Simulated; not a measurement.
# KZnF3 (Pm-3m): phonons and vibrational spectra, part 2 of 2

How does KZnF3 (Pm-3m) vibrate, and is this structure a minimum?

DFT PBE, scalar-relativistic, plane waves, PAW; PAW set soft_1.

So far: Set-up; Bringing the structure to rest. The relaxed cell has a = 4.127 Å (conventional setting).

## 3. Relaxing to small forces for the phonons

Phonons need a cell at rest on their own settings, so the relaxation is repeated with tight tolerances on forces and stress on the k mesh and occupations of the first response run.

File input.yaml:

```yaml
crystal:
  lattice:
    - [4.1274228388, 0.0, 0.0]
    - [0.0, 4.1274228388, 0.0]
    - [0.0, 0.0, 4.1274228388]
  atoms:
    - { symbol: K, position: [0.0, 0.0, 0.0] }
    - { symbol: Zn, position: [0.5, 0.5, 0.5] }
    - { symbol: F, position: [0.5, 0.5, 0.0] }
    - { symbol: F, position: [0.0, 0.5, 0.5] }
    - { symbol: F, position: [0.5, 0.0, 0.5] }
kpoints:
  mp_grid: { grid: [6, 6, 6] }
hamiltonian:
  xc: pbe
  pseudopotentials: { kind: paw, paw: { folder: soft_1 } }
scf:
  occupations: { method: fixed }
output:
  forces: true
  stress: true
  eigenvalues: true
  write_density: true
  write_potential: true
  elf: true
  volumetric_format: npy
relax:
  adjacent_minimum: "off"
  f_tol: 0.001
  max_steps: 60
  cell: { stress_tol: 0.01 }
```

Launch:

```sh
$ dft run input.yaml --threads 4 --pin off --max-ram 8192MiB --backend cpu --events-out ev --progress --plain --runs-dir out
```

Numbers of over 12 decimals in the logs are rounded to 6 here.

What it wrote:

```text
[...]
Crystal: 5 atoms, lattice volume = 70.313 Å³
Basis set: ecut = 420 eV, 1357 PW (Γ), exchange–correlation on 60×60×60 points (8 copies of the dense FFT grid, shifted against one another)
Bands: 26, of which v1, the nominal top of the filled ones, is band 21 counted from 1 (20 counted from 0)
Symmetry: 48 space group operations
[...]
k-points: 20 of 216
[...]
--- Relaxed structure (3 steps of the walk, 3 accepted, 2 SCFs on fresh bases) ---
[...]
cell:  # Å, volume = 70.3378 Å³
    - [4.127904, 0, 0]
    - [0, 4.127904, 0.0]
    - [0, 0.0, 4.127904]
  atoms:
    - { symbol: K, position: [0, 0, 0] }
    - { symbol: Zn, position: [0.500000, 0.500000, 0.500000] }
    - { symbol: F, position: [0.500000, 0.500000, 0] }
    - { symbol: F, position: [0, 0.500000, 0.500000] }
    - { symbol: F, position: [0.500000, 0, 0.500000] }
[key lines of the parts left out:]
SCF converged after 10 iterations
Free energy (F): -7286.324120 eV
Fermi energy:    3.366045 eV
P = ⅓ Tr σ = 0.0008 GPa (0.008 kbar)
```

Elapsed: 14 s, on 4 threads of Intel Xeon at 2.50GHz (Skylake/Cascade Lake), shared host; peak memory 0.41 GiB.

Little changed from the start: no atom moved by 0.005 Å and no cell edge by 0.1 %.

This step gave:

```yaml
pressure: 7.64e-4 GPa
gap_on_the_k_mesh: 3.708 eV
volume_per_atom: 14.07 Å³
direct_gap_on_mesh: 5.224 eV
```

Electrostatic potential energy in the ac plane at fractional y = 0.500, with atoms of Zn and F within 0.2 Å of it. With pseudopotentials it is smooth inside the atoms' cores, unlike the true potential.

Values in eV, 14 rows by 14 columns, each cell a mean:
```
  9  10  10  10   8 -12 -34 -38 -27  -5  10  10  10   9
  9  10  10  10   9   2 -17 -22 -10   5   9  10  10  10
 10  10  10   9   8   7   5   4   6   7   9   9  10  10
 10  10   9   8   6   4  -2  -4   0   5   7   9   9  10
-10  -2   8   7   1 -13 -30 -33 -24  -9   5   7   5  -5
-33 -25   0   5  -8 -30 -50 -51 -44 -24   0   6 -10 -27
-42 -36 -10   4 -14 -40 -54 -54 -51 -33  -4   4 -22 -38
-38 -32  -6   5 -11 -35 -54 -54 -50 -30  -2   5 -17 -34
-17  -9   7   6  -1 -18 -35 -40 -30 -13   4   7   2 -12
  6   8   9   8   5  -1 -11 -14  -8   1   6   8   9   8
 10  10  10   9   8   6   5   4   5   7   8   9  10  10
 10  10  10  10   9   7  -6 -10   0   8   9  10  10  10
 10  10  10  10   8  -9 -32 -36 -25  -2  10  10  10  10
 10  10  10  10   6 -17 -38 -42 -33 -10  10  10   9   9
```
Columns run along a (4.1 Å; values clipped at the 3rd and 97th percentile), rows up along c (4.1 Å). Atoms in or near the plane, at fractional coordinates: Zn at (0.50, 0.50), F at (0.50, 0.00), F at (0.00, 0.50).

Valence density in the ac plane at fractional y = 0.500, with atoms of Zn and F within 0.2 Å of it. It is the smooth field of the valence electrons, not physical close to the nuclei.

Ten steps, logarithmic in the rise over the least value, from '0' (0 e/Å³) to '9' (34 e/Å³), each cell a mean:
```
00001467531000
00001244320000
00000122110000
11000111100001
43111234310123
65211367531135
76312499741247
76312489631246
43211244321124
21100122110011
00000111110000
00001233210000
00001366531000
00002477641000
```
Columns run along a (4.1 Å), rows up along c (4.1 Å). Atoms in or near the plane, at fractional coordinates: Zn at (0.50, 0.50), F at (0.50, 0.00), F at (0.00, 0.50).

ELF in the ac plane at fractional y = 0.500, with atoms of Zn and F within 0.2 Å of it. It is the smooth field of the valence electrons, not physical close to the nuclei.

Values, 14 rows by 14 columns, each cell a mean:
```
0.01 0.01 0.06 0.28 0.67 0.79 0.73 0.67 0.78 0.78 0.53 0.20 0.02 0.01
0.03 0.02 0.03 0.13 0.48 0.70 0.78 0.78 0.77 0.66 0.33 0.09 0.02 0.02
0.25 0.17 0.05 0.04 0.14 0.29 0.41 0.43 0.37 0.25 0.08 0.03 0.09 0.20
0.59 0.50 0.21 0.07 0.06 0.09 0.12 0.13 0.11 0.09 0.05 0.08 0.33 0.53
0.80 0.76 0.52 0.18 0.09 0.11 0.08 0.07 0.10 0.11 0.09 0.25 0.66 0.78
0.75 0.78 0.67 0.26 0.11 0.08 0.02 0.01 0.04 0.10 0.11 0.37 0.77 0.78
0.56 0.71 0.72 0.30 0.11 0.05 0.00 0.00 0.01 0.07 0.13 0.43 0.78 0.67
0.66 0.75 0.70 0.28 0.11 0.06 0.00 0.00 0.02 0.08 0.12 0.41 0.78 0.73
0.80 0.78 0.57 0.20 0.10 0.11 0.06 0.05 0.08 0.11 0.09 0.29 0.70 0.79
0.71 0.64 0.33 0.11 0.07 0.10 0.11 0.11 0.11 0.09 0.06 0.14 0.48 0.67
0.34 0.24 0.07 0.04 0.11 0.20 0.28 0.30 0.26 0.18 0.07 0.04 0.13 0.28
0.08 0.05 0.02 0.07 0.33 0.57 0.70 0.72 0.67 0.52 0.21 0.05 0.03 0.06
0.01 0.01 0.05 0.24 0.64 0.78 0.75 0.71 0.78 0.76 0.50 0.17 0.02 0.01
0.00 0.01 0.08 0.34 0.71 0.80 0.66 0.56 0.75 0.80 0.59 0.25 0.03 0.01
```
Columns run along a (4.1 Å), rows up along c (4.1 Å). Atoms in or near the plane, at fractional coordinates: Zn at (0.50, 0.50), F at (0.50, 0.00), F at (0.00, 0.50).

The forces vanish by symmetry and the pressure is 0.001 GPa, within the tolerances set. The cell now holds 14.07 Å³/atom.

## 4. Modes at Γ

The zone centre is the only wavevector solved here; it holds the modes that light can see, as far as symmetry allows. The response to a homogeneous field gives the Born charges and the dielectric tensor.

input.yaml, the sections that differ from step 3:

```yaml
crystal:
  lattice:
    - [4.1279037363, 0.0, 0.0]
    - [0.0, 4.1279037363, 0.0]
    - [0.0, 0.0, 4.1279037363]
  atoms:
    - { symbol: K, position: [0.0, 0.0, 0.0] }
    - { symbol: Zn, position: [0.5, 0.5, 0.5] }
    - { symbol: F, position: [0.5, 0.5, 0.0] }
    - { symbol: F, position: [0.0, 0.5, 0.5] }
    - { symbol: F, position: [0.5, 0.0, 0.5] }
output:
  eigenvalues: true
phonons:
  method: dfpt
  dielectric: true
  rigid_motions: translations
# kpoints, hamiltonian, scf: as in step 3
# relax: removed
```

What it wrote:

```text
[...]
Crystal: 5 atoms, lattice volume = 70.338 Å³
Basis set: ecut = 420 eV, 1357 PW (Γ), exchange–correlation on 60×60×60 points (8 copies of the dense FFT grid, shifted against one another)
Bands: 26, of which v1, the nominal top of the filled ones, is band 21 counted from 1 (20 counted from 0)
Symmetry: 48 space group operations
k-points: 80 of 216 (irreducible under 2 space group operations, time reversal used)
[...]
SCF iter   1: F=—  HF=-7292.256283 eV  |F-HF|=—  |Δ(HF+E_count)|=         —  Δρ=1.86e-1  dr2=1.76e1  ethr=3.10e-3  ⟨swp⟩=4.5  Hψ=9012  notcnv=0  defer=140
[...]
SCF iter  12: F=-7286.324120 eV  HF=-7286.324120 eV  |F-HF|=1.46e-11  |Δ(HF+E_count)|=  4.81e-10  Δρ=1.28e-7  dr2=5.88e-12  ethr=1.00e-12  ⟨swp⟩=12.6  Hψ=13468  notcnv=0
SCF 1 converged in 12 iterations: F = -7286.324120 eV  dr2 = 5.88e-12
[...]
DFPT response loops at Γ: preconditioner auto → none (the input reference at scf.mixing.eps_inf says where Resta's filter doesn't serve); β = 0.50; Broyden in place of MSR1
SCF converged after 12 iterations
Free energy (F): -7286.324120 eV
[...]
Internal energy: -7286.324120 eV  (E = F + TS)
E sigma→0 (E₀):  -7286.324120 eV
Fermi energy:    3.366045 eV
[...]
--- Band table (eV; the first three rows and the last of 80) ---
  k-point 0: bands = [... 17 lower, 1.6832, 1.8503, 1.8503, 1.8503, 7.0741, 12.3258, 12.3258, 12.6694, ... 1 higher]
  k-point 1: bands = [... 17 lower, 1.7013, 1.7692, 1.8542, 1.8542, 7.5926, 12.4345, 12.5314, 12.9797, ... 1 higher]
  k-point 2: bands = [... 17 lower, 1.7119, 1.7546, 1.8866, 1.8866, 8.8101, 12.1587, 12.9666, 14.1273, ... 1 higher]
  k-point 79: bands = [... 17 lower, 2.2094, 2.2094, 3.3660, 3.3660, 11.9058, 11.9058, 11.9058, 13.1731, ... 1 higher]
--- Phonons (Γ-DFPT): 4 representative perturbations + reference, on 80 of 216 k-points (Σ response iterations 14) ---
  k mesh reduced under 2 symmetry operations, with k and −k counted as one. Each operation leaves every solved perturbation unchanged. A smaller set is not considered because the run solves the response to a homogeneous field
  ASR residual: 4.981e-4 → 0.000e0 eV/Å²; symmetrization residual: 2.110e-6 eV/Å²
  ASR residual per site (eV/Å²): 6.06e-5 4.98e-4 4.59e-4 4.59e-4 4.59e-4
  Γ frequencies (cm⁻¹): 0.00 0.00 0.00 113.93 113.93 113.93 143.81 143.81 143.81 173.87 173.87 173.87 376.91 376.91 376.91
  ε∞ (high-frequency dielectric tensor):
        2.369273    -0.000000     0.000000
        0.000000     2.369273     0.000000
        0.000000     0.000000     2.369273
  ε⁰ (static dielectric tensor: ions relaxed, cell fixed):
       10.558799    -0.000000     0.000000
       -0.000000    10.558799    -0.000000
        0.000000    -0.000000    10.558799
  ε⁰ − ε∞ (ionic part):
        8.189527    -0.000000     0.000000
       -0.000000     8.189527    -0.000000
        0.000000    -0.000000     8.189527
  softest optical mode at Γ: 113.93 cm⁻¹; the repairs (sum rule, projections) moved no ω² at Γ by more than (2.65 cm⁻¹)²
  Born effective charges Z* (e; rows j = field, columns β = displacement):
    site 0:
         1.19033    0.00000    0.00000
         0.00000    1.19033    0.00000
         0.00000    0.00000    1.19033
    site 1:
         2.34180    0.00000    0.00000
         0.00000    2.34180    0.00000
         0.00000    0.00000    2.34180
    site 2:
        -0.89119    0.00000    0.00000
        -0.00000   -0.89119    0.00000
         0.00000    0.00000   -1.74975
    site 3:
        -1.74975    0.00000    0.00000
        -0.00000   -0.89119    0.00000
         0.00000    0.00000   -0.89119
    site 4:
        -0.89119    0.00000    0.00000
         0.00000   -1.74975    0.00000
         0.00000    0.00000   -0.89119
  Z* charge neutrality: 4.580e-5 e pre-enforcement
  k-mesh period / interband length: 24.8 Å / 1.06 Å = 23.30 at k = (0.0000, 0.0000, 0.0000), direct gap 5.224 eV — 14 or more, which is no proof of convergence
  optical modes at Γ without the LO–TO term, one row a degenerate level:
      ω (cm⁻¹)  modes    IR ((D/Å)²/amu)
        113.93      3             4.8173
        143.81      3             0.0000
        173.87      3            11.3374
        376.91      3             9.0994
  optical modes at Γ + LO–TO along q̂ = [1.0000, 0.0000, 0.0000]:
      ω (cm⁻¹)  modes    IR ((D/Å)²/amu)
        113.93      2             3.2115
        130.75      1             0.0522
        143.81      3             0.0000
        173.87      2             7.5583
        266.21      1             1.8137
        376.91      2             6.0663
        452.82      1             6.5521
  optical modes at Γ + LO–TO along q̂ = [0.0000, 1.0000, 0.0000]:
      ω (cm⁻¹)  modes    IR ((D/Å)²/amu)
        113.93      2             3.2115
        130.75      1             0.0522
        143.81      3             0.0000
        173.87      2             7.5583
        266.21      1             1.8137
        376.91      2             6.0663
        452.82      1             6.5521
  optical modes at Γ + LO–TO along q̂ = [0.0000, 0.0000, 1.0000]:
      ω (cm⁻¹)  modes    IR ((D/Å)²/amu)
        113.93      2             3.2115
        130.75      1             0.0522
        143.81      3             0.0000
        173.87      2             7.5583
        266.21      1             1.8137
        376.91      2             6.0663
        452.82      1             6.5521
```

The job ended after 74 s (4 threads; peak memory 0.9 GiB).

Reading the cycles: dr2 is the Hartree energy of the density residual (eV), the measure of convergence; HF is the Harris–Foulkes estimate of the energy, which meets the free energy F at convergence.

Numbers from this step:

* sum-rule residual before enforcement: 4.98e-4 eV/Å²
* miss of the charge sum rule: 4.58e-5 e
* point group: m-3m
* highest optical mode at the zone centre (no LO-TO term): 376.9 cm⁻¹
* lowest optical zone-centre mode: 113.9 cm⁻¹
* mean high-frequency dielectric constant: 2.369
* largest Born charge (third of the trace): 2.342 e
* mean static dielectric constant: 10.56
* top of the zone-centre spectrum with the field: 452.8 cm⁻¹

Without the LO-TO term. Patterns of degenerate modes are one choice out of their space. The modes at Γ (shares of kinetic energy by element, %):

| mode | frequency (cm⁻¹) | symmetry | K % | Zn % | F % |
| --- | --- | --- | --- | --- | --- |
| 1 | 0.0 | acoustic | 24 | 40 | 35 |
| 2 | 0.0 | acoustic | 24 | 40 | 35 |
| 3 | 0.0 | acoustic | 24 | 40 | 35 |
| 4 | 113.9 | T1u | 75 | 8 | 17 |
| 5 | 113.9 | T1u | 75 | 8 | 17 |
| 6 | 113.9 | T1u | 75 | 8 | 17 |
| 7 | 143.8 | T2u | 0 | 0 | 100 |
| 8 | 143.8 | T2u | 0 | 0 | 100 |
| 9 | 143.8 | T2u | 0 | 0 | 100 |
| 10 | 173.9 | T1u | 1 | 44 | 55 |
| 11 | 173.9 | T1u | 1 | 44 | 55 |
| 12 | 173.9 | T1u | 1 | 44 | 55 |
| 13 | 376.9 | T1u | 0 | 7 | 93 |
| 14 | 376.9 | T1u | 0 | 7 | 93 |
| 15 | 376.9 | T1u | 0 | 7 | 93 |

Displacements in mode 5 (113.9 cm⁻¹), the largest set to 1:
```
K1  -0.32  1.00  0.26
Zn2  0.08 -0.26 -0.07
F3   0.14 -0.42 -0.08
F4   0.10 -0.42 -0.11
F5   0.14 -0.33 -0.11
```

Displacements in mode 9 (143.8 cm⁻¹), the largest set to 1:
```
K1   0.00  0.00  0.00
Zn2  0.00  0.00  0.00
F3   0.04  1.00  0.00
F4   0.00 -1.00  0.30
F5  -0.04  0.00 -0.30
```

Optical modes at the zone centre, without and with the macroscopic field of the longitudinal modes; each column is sorted by frequency, so a row need not hold one and the same mode. Modes with and without the field, by row:

| rank among optical modes | no field (cm⁻¹) | q along (1, 0, 0) (cm⁻¹) |
| --- | --- | --- |
| 1 | 113.9 | 113.9 |
| 2 | 113.9 | 113.9 |
| 3 | 113.9 | 130.8 |
| 4 | 143.8 | 143.8 |
| 5 | 143.8 | 143.8 |
| 6 | 143.8 | 143.8 |
| 7 | 173.9 | 173.9 |
| 8 | 173.9 | 173.9 |
| 9 | 173.9 | 266.2 |
| 10 | 376.9 | 376.9 |
| 11 | 376.9 | 376.9 |
| 12 | 376.9 | 452.8 |

Born charge (rows field, columns displacement) (e), principal values of the symmetric part by kind of site:

| atom | atoms with these values | low | middle | high | mean |
| --- | --- | --- | --- | --- | --- |
| K1 | 1 | 1.19 | 1.19 | 1.19 | 1.19 |
| Zn2 | 1 | 2.34 | 2.34 | 2.34 | 2.34 |
| F3 | 3 | -1.75 | -0.89 | -0.89 | -1.18 |

In full for K1:

```
1.19 0.00 0.00
0.00 1.19 0.00
0.00 0.00 1.19
```

High-frequency dielectric tensor:

```
2.37 0.00 0.00
0.00 2.37 0.00
0.00 0.00 2.37
```

Static dielectric tensor (ions relaxed, fixed cell):

```
10.56  0.00  0.00
 0.00 10.56  0.00
 0.00  0.00 10.56
```

Transverse modes. Infrared lines, with heights relative to the strongest:

| position (cm⁻¹) | label | relative intensity |
| --- | --- | --- |
| 114 | T1u | 42 |
| 144 | T2u | 0.0 |
| 174 | T1u | 100 |
| 377 | T1u | 80 |

Before it was imposed, the acoustic sum rule was missed by 5.0e-4 eV/Å² and the charge sum rule by 4.6e-5 e. Small misses are needed for a sound result but don't prove that mesh and cutoff are converged. The lowest optical mode is real, 114 cm⁻¹.

## 5. Outcome

| Property | Result |
| --- | --- |
| space group after relaxation (within 0.01 Å) | Pm-3m |
| volume per atom | 14.1 Å³ |
| gap on the k-mesh | 3.71 eV |
| highest optical mode at the zone centre (no LO-TO term) | 377 cm⁻¹ |
| top of the zone-centre spectrum with the field | 453 cm⁻¹ |
| lowest optical zone-centre mode | 114 cm⁻¹ |
| mean high-frequency dielectric constant | 2.37 |
| mean static dielectric constant | 10.6 |
| largest Born charge (third of the trace) | 2.34 e |
| imaginary modes at Γ (the only wavevector solved) | none |

The structure is stable against zone-centre distortions, since no mode there is imaginary; other wavevectors were not solved, so zone-boundary instabilities are untested. Without the field, the optical modes at Γ span 114 to 377 cm⁻¹. No dispersion was computed. The highest mode in this list at Γ, 376.9 cm⁻¹, is mostly motion of F (93 % of the kinetic energy). With the macroscopic field of the longitudinal modes the top of the zone-centre spectrum lies at 453 cm⁻¹, against 377 cm⁻¹ without it. Lattice motion raises the mean dielectric constant from 2.369 to 10.56. The strongest infrared line is at 174 cm⁻¹. These are harmonic frequencies at zero temperature: anharmonic shifts, linewidths and thermal expansion are left out.

[Logs are printed without paths, hosts, clocks, repeated set-up lines and the standing remarks that a program may print on its own settings, such as how far it seeks lower states.]

[Hosts, paths, dates, database ids (printed as entryN), source tags and the programs' standing remarks are cut or masked in the printed files.]
